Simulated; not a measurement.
# BAs (F-43m) under biaxial strain in the (001) plane

Wanted: the shifts of the zone-centre modes of BAs (F-43m) with strain.

Method: DFT PBE, scalar-relativistic, plane waves, PAW; PAW set soft_1.

## Step 1: Set-up

Symmetry: F-43m, No. 216, cubic system. The conventional cell has a = 4.777 Å, b = 4.777 Å, c = 4.777 Å, α = 90.00°, β = 90.00°, γ = 90.00°. Nearest to B lie 4 As at 2.07 Å. Nearest to As lie 4 B at 2.07 Å. Farther neighbours are not listed.

## Step 2: Bringing the structure to rest

Harmonic phonons are second derivatives at a point where the forces vanish, and they are wanted at zero stress, so atoms and cell are relaxed first.

input.yaml reads:

```yaml
crystal:
  lattice:
    - [0.0, 2.3885, 2.3885]
    - [2.3885, 0.0, 2.3885]
    - [2.3885, 2.3885, 0.0]
  atoms:
    - { symbol: B, position: [0.0, 0.0, 0.0] }
    - { symbol: As, position: [0.75, 0.75, 0.75] }
kpoints:
  mp_grid: { grid: [10, 10, 10] }
hamiltonian:
  xc: pbe
  pseudopotentials: { kind: paw, paw: { folder: soft_1 } }
scf:
  occupations: { method: gaussian, width: 0.02 }
output:
  forces: true
  stress: true
  eigenvalues: true
  write_density: true
  write_potential: true
  elf: true
  volumetric_format: npy
relax:
  adjacent_minimum: "off"
  f_tol: 0.005
  max_steps: 80
  cell: { stress_tol: 0.05 }
```

On the command line:

```
$ dft run input.yaml --threads 4 --pin off --max-ram 10240MiB --backend cpu --events-out ev --progress --plain --runs-dir out
```

Numbers of over 12 decimals in the logs are rounded to 6 here.

What it wrote:

```text
Engine: dft, aarch64-unknown-linux-gnu
Pseudopotentials: kind: paw
Pseudopotential: B, paw, valence charge 3, recommended cutoff 420 eV (normal), soft_1/B.paw
Pseudopotential: As, paw, valence charge 15, recommended cutoff 420 eV (normal), soft_1/As.paw
Functional definition: PBE
  parameter kappa = 0.804
  parameter beta = 0.066725
  exchange = pbe_x(kappa = kappa, mu = beta*pi^2/3)
  correlation = pbe_c(beta = beta)
Crystal: 2 atoms, lattice volume = 27.252 Å³
Basis set: ecut = 420 eV, 531 PW (Γ), exchange–correlation on 48×48×48 points (8 copies of the dense FFT grid, shifted against one another)
Bands: 13, of which v1, the nominal top of the filled ones, is band 9 counted from 1 (8 counted from 0)
Symmetry: 24 space group operations
Space group: F-43m (ITA 216), of the structure as read, at distance tolerance 3.0e-5 Å
k-points: 47 of 1000 (time reversal used)
Non-local potential: B, projectors of the file, l = 0: 2, l = 1: 2, l = 2: 1
Non-local potential: As, projectors of the file, l = 0: 2, l = 1: 2, l = 2: 3, l = 3: 1
PAW form: soft (Blöchl's): semilocal exchange-correlation on the pseudo side does not see the compensation charge
PAW one-centre angular grid: B, 110 points (default); XC on 64 Gauss nodes
PAW one-centre angular grid: As, 590 points (default); XC on 64 Gauss nodes
Initial density: superposition of atomic densities (chi_scale 0.1, normalization cell, long waves kept (reshape's long-wave potential 0.00 eV rms))
Initial wavefunctions: pseudopotential atomic-orbital guess
Functional: x = pbe(κ = 0.804, μ = 0.219515), c = pbe(β = 0.066725)
SCF iter   1: F=—  HF=-5012.743948 eV  |F-HF|=—  |Δ(HF+E_count)|=         —  Δρ=7.79e-2  dr2=2.15e0  ethr=3.10e-3  ⟨swp⟩=5.7  Hψ=3449  notcnv=0
preconditioner: auto → none  [insulator: Δε(μ)=1.741 eV  Ē_g=12.442 eV  σ=0.020 eV  W_gap=1.00  n_scr=8 (ndim 8)  ℏωp=20.1 eV  f_vac=0.000  D(μ)=0.00/eV (n_scr^D=0)  ε∞_Penn≈3.6]
SCF iter   2: F=—  HF=-5012.138143 eV  |F-HF|=—  |Δ(HF+E_count)|=   6.06e-1  Δρ=2.58e-2  dr2=1.57e-1  ethr=3.10e-3  ⟨swp⟩=3.0  Hψ=1421  notcnv=0
SCF iter   3: F=—  HF=-5012.107638 eV  |F-HF|=—  |Δ(HF+E_count)|=   3.05e-2  Δρ=1.12e-2  dr2=2.31e-2  ethr=8.70e-4  ⟨swp⟩=2.6  Hψ=1077  notcnv=0
SCF iter   4: F=—  HF=-5012.107522 eV  |F-HF|=—  |Δ(HF+E_count)|=   1.16e-4  Δρ=4.58e-3  dr2=4.49e-3  ethr=1.28e-4  ⟨swp⟩=3.0  Hψ=1091  notcnv=0
SCF iter   5: F=—  HF=-5012.106737 eV  |F-HF|=—  |Δ(HF+E_count)|=   7.85e-4  Δρ=1.01e-3  dr2=2.06e-4  ethr=2.50e-5  ⟨swp⟩=3.0  Hψ=1219  notcnv=0
SCF iter   6: F=—  HF=-5012.106752 eV  |F-HF|=—  |Δ(HF+E_count)|=   1.53e-5  Δρ=1.26e-4  dr2=2.99e-6  ethr=1.15e-6  ⟨swp⟩=2.9  Hψ=1059  notcnv=0
SCF iter   7: F=—  HF=-5012.106754 eV  |F-HF|=—  |Δ(HF+E_count)|=   1.84e-6  Δρ=7.80e-6  dr2=1.19e-8  ethr=5.56e-10  ⟨swp⟩=6.6  Hψ=3885  notcnv=0
SCF iter   8: F=-5012.106754 eV  HF=-5012.106754 eV  |F-HF|=9.09e-12  |Δ(HF+E_count)|=   2.23e-8  Δρ=4.75e-7  dr2=5.76e-11  ethr=6.63e-11  ⟨swp⟩=4.9  Hψ=3010  notcnv=0
SCF 1 converged in 8 iterations: F = -5012.106754 eV  dr2 = 5.76e-11
  greatest PAW one-centre occupation: 0.999 electrons in one spin orbital (limit 2), on the As atom at site 1 (counted from 0), in its partial waves of l = 2
relax step   1: F+E_penalty+E_count = -5012.10675410 eV  Δ(F+E_penalty+E_count) = +0.000e0 eV  max|allowed force component| = 2.515e-16 eV/Å  Δτ_max = 0.0000 Å  P = +2.769 GPa  Ω = 27.252 Å³  (8 SCF iters, dr2 threshold 1.00e-7 eV, accepted)
Crystal: 2 atoms, lattice volume = 27.650 Å³
Basis set: ecut = 420 eV, 537 PW (Γ), exchange–correlation on 48×48×48 points (8 copies of the dense FFT grid, shifted against one another)
Initial density: handed on by an earlier stage of this run
Initial wavefunctions: those handed on with the density
iter 1 solved again at ethr=1.13e-5 eV; its pass at ethr=3.10e-3 eV (dr2=2.03e-3 eV) is discarded
SCF iter   1: F=—  HF=-5012.111496 eV  |F-HF|=—  |Δ(HF+E_count)|=         —  Δρ=2.21e-3  dr2=2.02e-3  ethr=1.13e-5  ⟨swp⟩=1.8  Hψ=3923  notcnv=0
preconditioner: auto → none  [insulator: Δε(μ)=1.187 eV  Ē_g=12.298 eV  σ=0.020 eV  W_gap=1.00  n_scr=8 (ndim 8)  ℏωp=20.0 eV  f_vac=0.002  D(μ)=0.00/eV (n_scr^D=0)  ε∞_Penn≈3.6]
SCF iter   2: F=—  HF=-5012.110908 eV  |F-HF|=—  |Δ(HF+E_count)|=   5.88e-4  Δρ=5.18e-4  dr2=9.60e-5  ethr=1.12e-5  ⟨swp⟩=2.0  Hψ=948  notcnv=0
SCF iter   3: F=—  HF=-5012.110890 eV  |F-HF|=—  |Δ(HF+E_count)|=   1.85e-5  Δρ=1.96e-4  dr2=1.25e-5  ethr=5.33e-7  ⟨swp⟩=2.6  Hψ=967  notcnv=0
SCF iter   4: F=—  HF=-5012.110892 eV  |F-HF|=—  |Δ(HF+E_count)|=   2.39e-6  Δρ=6.15e-5  dr2=1.36e-6  ethr=6.97e-8  ⟨swp⟩=2.2  Hψ=1042  notcnv=0
SCF iter   5: F=-5012.110892 eV  HF=-5012.110892 eV  |F-HF|=5.34e-8  |Δ(HF+E_count)|=   2.18e-7  Δρ=1.39e-5  dr2=4.36e-8  ethr=1.11e-9  ⟨swp⟩=8.9  Hψ=4246  notcnv=0
SCF 2 converged in 5 iterations: F = -5012.110892 eV  dr2 = 4.36e-8
  Residual-converged pass: ⟨swp⟩=1.0  Hψ=800  notcnv=0  max |occ|·‖R‖ = 7.1e-9 eV (tolerance 1.0e-8 eV)  dr2=4.36e-8  dr2_onsite=8.37e-9  max |Δocc| = 0.0e0
relax step   2: F+E_penalty+E_count = -5012.11089219 eV  Δ(F+E_penalty+E_count) = -4.138e-3 eV  max|allowed force component| = 2.024e-17 eV/Å  Δτ_max = 0.0000 Å  P = +0.751 GPa  Ω = 27.650 Å³  energy of the carried Pulay correction = -2.022e-4 eV  (5 SCF iters, dr2 threshold 2.00e-7 eV, accepted)
Crystal: 2 atoms, lattice volume = 27.801 Å³
iter 1 solved again at ethr=1.58e-6 eV; its pass at ethr=3.10e-3 eV (dr2=2.84e-4 eV) is discarded
SCF iter   1: F=—  HF=-5012.111263 eV  |F-HF|=—  |Δ(HF+E_count)|=         —  Δρ=8.19e-4  dr2=2.82e-4  ethr=1.58e-6  ⟨swp⟩=2.0  Hψ=3842  notcnv=0
preconditioner: auto → none  [insulator: Δε(μ)=1.200 eV  Ē_g=12.254 eV  σ=0.020 eV  W_gap=1.00  n_scr=8 (ndim 8)  ℏωp=19.9 eV  f_vac=0.002  D(μ)=0.00/eV (n_scr^D=0)  ε∞_Penn≈3.6]
SCF iter   2: F=—  HF=-5012.111183 eV  |F-HF|=—  |Δ(HF+E_count)|=   8.01e-5  Δρ=1.97e-4  dr2=1.41e-5  ethr=1.57e-6  ⟨swp⟩=2.0  Hψ=783  notcnv=0
SCF iter   3: F=—  HF=-5012.111180 eV  |F-HF|=—  |Δ(HF+E_count)|=   3.56e-6  Δρ=7.54e-5  dr2=1.87e-6  ethr=7.81e-8  ⟨swp⟩=2.6  Hψ=960  notcnv=0
SCF iter   4: F=—  HF=-5012.111180 eV  |F-HF|=—  |Δ(HF+E_count)|=   4.51e-7  Δρ=2.44e-5  dr2=2.16e-7  ethr=1.04e-8  ⟨swp⟩=2.4  Hψ=1048  notcnv=0
SCF iter   5: F=-5012.111180 eV  HF=-5012.111180 eV  |F-HF|=9.05e-9  |Δ(HF+E_count)|=   4.41e-8  Δρ=5.62e-6  dr2=7.30e-9  ethr=1.11e-9  ⟨swp⟩=8.0  Hψ=3668  notcnv=0
SCF 3 converged in 5 iterations: F = -5012.111180 eV  dr2 = 7.30e-9
relax step   3: F+E_penalty+E_count = -5012.11118016 eV  Δ(F+E_penalty+E_count) = -2.880e-4 eV  max|allowed force component| = 7.112e-17 eV/Å  Δτ_max = 0.0000 Å  P = +0.023 GPa  Ω = 27.801 Å³  energy of the carried Pulay correction = -2.782e-4 eV  (5 SCF iters, dr2 threshold 2.00e-7 eV, accepted)
Initial wavefunctions: pseudopotential atomic-orbital guess (no wavefunctions were taken with the density)
iter 1 solved again at ethr=4.14e-8 eV; its pass at ethr=3.10e-3 eV (dr2=7.45e-6 eV) is discarded
SCF iter   1: F=—  HF=-5012.111476 eV  |F-HF|=—  |Δ(HF+E_count)|=         —  Δρ=3.63e-5  dr2=5.49e-8  ethr=4.14e-8  ⟨swp⟩=3.0  Hψ=5128  notcnv=0
preconditioner: auto → none  [insulator: Δε(μ)=1.204 eV  Ē_g=12.253 eV  σ=0.020 eV  W_gap=1.00  n_scr=8 (ndim 8)  ℏωp=19.9 eV  f_vac=0.001  D(μ)=0.00/eV (n_scr^D=0)  ε∞_Penn≈3.6]
SCF iter   2: F=—  HF=-5012.111476 eV  |F-HF|=—  |Δ(HF+E_count)|=   6.33e-7  Δρ=1.89e-5  dr2=1.69e-8  ethr=3.05e-10  ⟨swp⟩=2.0  Hψ=1033  notcnv=0
SCF iter   3: F=—  HF=-5012.111476 eV  |F-HF|=—  |Δ(HF+E_count)|=   7.05e-8  Δρ=4.11e-6  dr2=2.45e-9  ethr=9.37e-11  ⟨swp⟩=2.0  Hψ=799  notcnv=0
SCF iter   4: F=—  HF=-5012.111476 eV  |F-HF|=—  |Δ(HF+E_count)|=   1.89e-9  Δρ=6.56e-7  dr2=4.68e-11  ethr=1.36e-11  ⟨swp⟩=2.0  Hψ=1027  notcnv=0
SCF iter   5: F=-5012.111476 eV  HF=-5012.111476 eV  |F-HF|=5.46e-12  |Δ(HF+E_count)|=  1.06e-10  Δρ=1.30e-7  dr2=1.85e-12  ethr=1.00e-12  ⟨swp⟩=5.0  Hψ=2243  notcnv=0
SCF 4 converged in 5 iterations: F = -5012.111476 eV  dr2 = 1.85e-12
relax step   4: F+E_penalty+E_count = -5012.11147593 eV  Δ(F+E_penalty+E_count) = -2.958e-4 eV  max|allowed force component| = 4.973e-17 eV/Å  Δτ_max = 0.0000 Å  P = +0.038 GPa  Ω = 27.801 Å³  stress off target by 3.82e-2 GPa  SCF on the basis re-selected at this cell (its energy is not comparable with the rows above)  (5 SCF iters)
basis re-selected at this cell: Δ(F+E_penalty+E_count) = -2.958e-4 eV, ΔP = +0.015 GPa vs the last step (what re-selecting the basis moved, of the pressure what is left beyond the Pulay correction that the steps carried, after the strain that the cell walked since its last selection, with what the two solves' SCF thresholds leave and, on support functions, any second-order correction that the steps lacked; it is no m [...]
SCF converged after 5 iterations
Free energy (F): -5012.111476 eV
Harris-Foulkes:  -5012.111476 eV  (|F-HF|=5.46e-12)
Internal energy: -5012.111476 eV  (E = F + TS)
E sigma→0 (E₀):  -5012.111476 eV
Fermi energy:    10.995227 eV
--- Per-component energies (eV) ---
  E_band       = -222.662040
  E_kinetic    = 146.038039
  E_local      = -1972.222318  (includes V_loc(G=0)·N_el)
  E_nonlocal   = -384.212829
  E_hartree    = 1108.102324
  E_xc         = -103.049131
  E_vxc        = -112.241295  (∫ρ·V_xc dr)
  E_paw        = -2092.422568  (= ΣΔE_a)
  E_vpaw       = -116.228323  (= ΣTr[D̂ρ^β])
  E_aug_tail   = -0.000005  (compensation charges beyond the density's cutoff)
  E_ewald      = -1714.344987
  E_smearing   = -0.000000  (= −TS)
  E_closure    = 0.000000  (closes the sum)
  Σ components = -5012.111476   (vs F -5012.111476, Δ=0.00e0)
--- Forces (eV/Å), atoms counted from 1 ---
  atom   1  B     -0.00000000    -0.00000000     0.00000000
  atom   2  As     0.00000000     0.00000000     0.00000000
  max |Σ_I F_I| component: 1.04e-16 eV/Å
--- Stress (GPa, compression-positive) ---
        0.038236      -0.000000       0.000000
       -0.000000       0.038236       0.000000
       -0.000000       0.000000       0.038236
  P = ⅓ Tr σ = 0.0382 GPa (0.382 kbar)
--- Band table (eV; the first three rows and the last of 47) ---
  k-point 0: bands = [... 5 lower, -4.8277, 10.3932, 10.3932, 10.3932, 13.6481, 13.6481, 13.6481, 14.8107]
  k-point 1: bands = [... 5 lower, -4.6666, 9.0096, 10.0989, 10.0989, 13.7484, 14.0370, 14.0370, 15.7355]
  k-point 2: bands = [... 5 lower, -4.1919, 6.6790, 9.5360, 9.5360, 13.5011, 14.7448, 14.7448, 17.4083]
  k-point 46: bands = [... 5 lower, -0.6183, 2.3775, 5.1575, 5.4088, 14.9153, 15.1999, 18.1040, 18.2402]
--- Relaxed structure (3 steps of the walk, 3 accepted, 1 SCFs on fresh bases) ---
  F+E_penalty+E_count = -5012.11147593 eV   max|allowed force component| = 4.973e-17 eV/Å   (the final SCF, on the basis selected at the relaxed cell)
  cell:  # Å, volume = 27.8012 Å³
    - [0, 2.404425, 2.404425]
    - [2.404425, 0, 2.404425]
    - [2.404425, 2.404425, 0]
  atoms:
    - { symbol: B, position: [0, 0, 0] }
    - { symbol: As, position: [0.75, 0.75, 0.75] }
```

It took 2 s on 4 threads of Arm Neoverse V2, shared host; peak memory 0.32 GiB.

Relaxation path:

| step | energy less that of the first step (eV) | largest force component (eV/Å) | pressure (GPa) | volume (Å³) |
| --- | --- | --- | --- | --- |
| 1 | 0.0000 | 0.0000 | 2.77 | 27.25 |
| 2 | -0.0041 | 0.0000 | 0.75 | 27.65 |
| 3 | -0.0044 | 0.0000 | 0.02 | 27.80 |
| 4* | -0.0047 | 0.0000 | 0.04 | 27.80 |

Relaxation steps marked * repeat the geometry before them on a plane-wave basis chosen anew for their cell, so energy and pressure can jump there.

Forces are held to the 24 operations that the run works with; a distortion that breaks them can't arise in this run.

| conventional cell, symmetrised | before | after | change |
| --- | --- | --- | --- |
| a (Å) | 4.777 | 4.809 | +0.7 % |
| b (Å) | 4.777 | 4.809 | +0.7 % |
| c (Å) | 4.777 | 4.809 | +0.7 % |
| volume (Å³/atom) | 13.63 | 13.90 | +2.0 % |

Final coordinates:

```
B As
1.0
     0.00000    2.40442    2.40442
     2.40442    0.00000    2.40442
     2.40442    2.40442    0.00000
B As
1 1
Direct
  0.00000 0.00000 0.00000
  0.75000 0.75000 0.75000
```

This step gave:

```
pressure          : 0.03824 GPa
gap on the k-mesh : 1.204 eV
volume per atom   : 13.90 Å³
```

Electrostatic potential energy in the ac plane of a cell with a along [110], b along [-110] and c along [001] of the cube at fractional y = 0.500, with atoms of B and As within 0.2 Å of it. With pseudopotentials it is smooth inside the atoms' cores, unlike the true potential.

Values in eV, 7 rows by 16 columns, each cell a mean:
```
 -2  -1   8  12  12  10   2  -2  -2  -1   8  12  12  10   2  -2
 20   2  -1  10  11   5  -5  16  20   2  -1  10  11   5  -5  16
  3  -3   1  -7 -11   0  -2   0   3  -3   1  -7 -11   0  -2   0
  8   9  -2 -28 -30 -13   7   9   8   9  -2 -28 -30 -13   7   9
 13  12   9   1  -2   7  12  13  13  12   9   1  -2   7  12  13
 13  13  13  12  12  12  13  13  13  13  13  12  12  12  13  13
 11  12  12  13  13  13  12  11  11  12  12  13  13  13  12  11
```
Columns run along a (6.8 Å; values clipped at the 3rd and 97th percentile), rows up along c (4.8 Å), edges of the conventional cell, whose origin can differ from the input's. Atoms in or near the plane, at fractional coordinates: B at (0.75, 0.50), B at (0.25, 0.50), As at (0.50, 0.75), As at (0.00, 0.75).

Valence density in the ac plane of a cell with a along [110], b along [-110] and c along [001] of the cube at fractional y = 0.500, with atoms of B and As within 0.2 Å of it. It is the smooth field of the valence electrons, not physical close to the nuclei.

Ten steps, logarithmic in the rise over the least value, from '0' (0 e/Å³) to '9' (29 e/Å³), each cell a mean:
```
2110000112210000012
5310000135521000125
9621001279841101148
9732112379842111249
6422222246532222235
2222222222222222222
1112222111112212211
0011221100001222100
0001111000001111000
0000110000000010000
0000000000000000000
0000000000000000000
0000000000000000000
```
Columns run along a (6.8 Å), rows up along c (4.8 Å), edges of the conventional cell, whose origin can differ from the input's. Atoms in or near the plane, at fractional coordinates: B at (0.75, 0.50), B at (0.25, 0.50), As at (0.50, 0.75), As at (0.00, 0.75).

ELF in the ac plane of a cell with a along [110], b along [-110] and c along [001] of the cube at fractional y = 0.500, with atoms of B and As within 0.2 Å of it. It is the smooth field of the valence electrons, not physical close to the nuclei.

Ten even steps from '0' (0.01) to '9' (0.86), each cell a mean:
```
6541001456652000256
4553113554454202454
1365335631156434651
1378668730168767851
4699779964589868985
6898228986799515997
4675005764576202775
1245345421135434531
0025665200014666410
0013443100002443200
0001111000000111000
1000000001100000001
4310000134320000023
```
Columns run along a (6.8 Å), rows up along c (4.8 Å), edges of the conventional cell, whose origin can differ from the input's. Atoms in or near the plane, at fractional coordinates: B at (0.75, 0.50), B at (0.25, 0.50), As at (0.50, 0.75), As at (0.00, 0.75).

In this step the volume went from 13.63 to 13.90 Å³/atom.

## Step 3: Tight relaxation

Phonons need small forces and stress, so the relaxation is finished with tight tolerances on 12×12×12 k points.

input.yaml reads:

```yaml
crystal:
  lattice:
    - [0.0, 2.4044247869, 2.4044247869]
    - [2.4044247869, 0.0, 2.4044247869]
    - [2.4044247869, 2.4044247869, 0.0]
  atoms:
    - { symbol: B, position: [0.0, 0.0, 0.0] }
    - { symbol: As, position: [0.75, 0.75, 0.75] }
kpoints:
  mp_grid: { grid: [12, 12, 12] }
hamiltonian:
  xc: pbe
  pseudopotentials: { kind: paw, paw: { folder: soft_1 } }
scf:
  occupations: { method: fixed }
output:
  forces: true
  stress: true
  eigenvalues: true
relax:
  adjacent_minimum: "off"
  f_tol: 0.001
  max_steps: 60
  cell: { stress_tol: 0.01 }
```

What it wrote:

```text
[...]
Crystal: 2 atoms, lattice volume = 27.801 Å³
Basis set: ecut = 420 eV, 537 PW (Γ), exchange–correlation on 48×48×48 points (8 copies of the dense FFT grid, shifted against one another)
Bands: 13, of which v1, the nominal top of the filled ones, is band 9 counted from 1 (8 counted from 0)
Symmetry: 24 space group operations
[...]
k-points: 72 of 1728 (time reversal used)
[...]
k-point 71: bands = [... 5 lower, -0.6068, 2.4289, 5.0302, 5.3202, 15.6488, 16.2166, 17.1596, 17.3075]
--- Relaxed structure (3 steps of the walk, 3 accepted, 1 SCFs on fresh bases) ---
[...]
cell:  # Å, volume = 27.8095 Å³
    - [0, 2.404664, 2.404664]
    - [2.404664, 0, 2.404664]
    - [2.404664, 2.404664, 0]
  atoms:
    - { symbol: B, position: [0, 0, 0] }
    - { symbol: As, position: [0.75, 0.75, 0.75] }
[key lines of the parts left out:]
SCF converged after 5 iterations
Free energy (F): -5012.111814 eV
Fermi energy:    10.388452 eV
P = ⅓ Tr σ = -0.0001 GPa (-0.001 kbar)
```

Wall time 2.5 s (4 threads); peak memory 0.33 GiB; 8.8 s of CPU time.

Little changed from the start: no atom moved by 0.005 Å and no cell edge by 0.1 %.

Numbers from this step:

| Item | Value |
| --- | --- |
| pressure | -5.96e-5 GPa |
| gap on the k-mesh | 1.213 eV |

The forces vanish by symmetry and the pressure is 0.000 GPa, within the tolerances set. The cell now holds 13.90 Å³/atom.

(Continued in part 2 of 3.)

[Logs are printed without paths, hosts, clocks, repeated set-up lines and the standing remarks that a program may print on its own settings, such as how far it seeks lower states.]

[Hosts, paths, dates, database ids (printed as entryN), source tags and the programs' standing remarks are cut or masked in the printed files.]
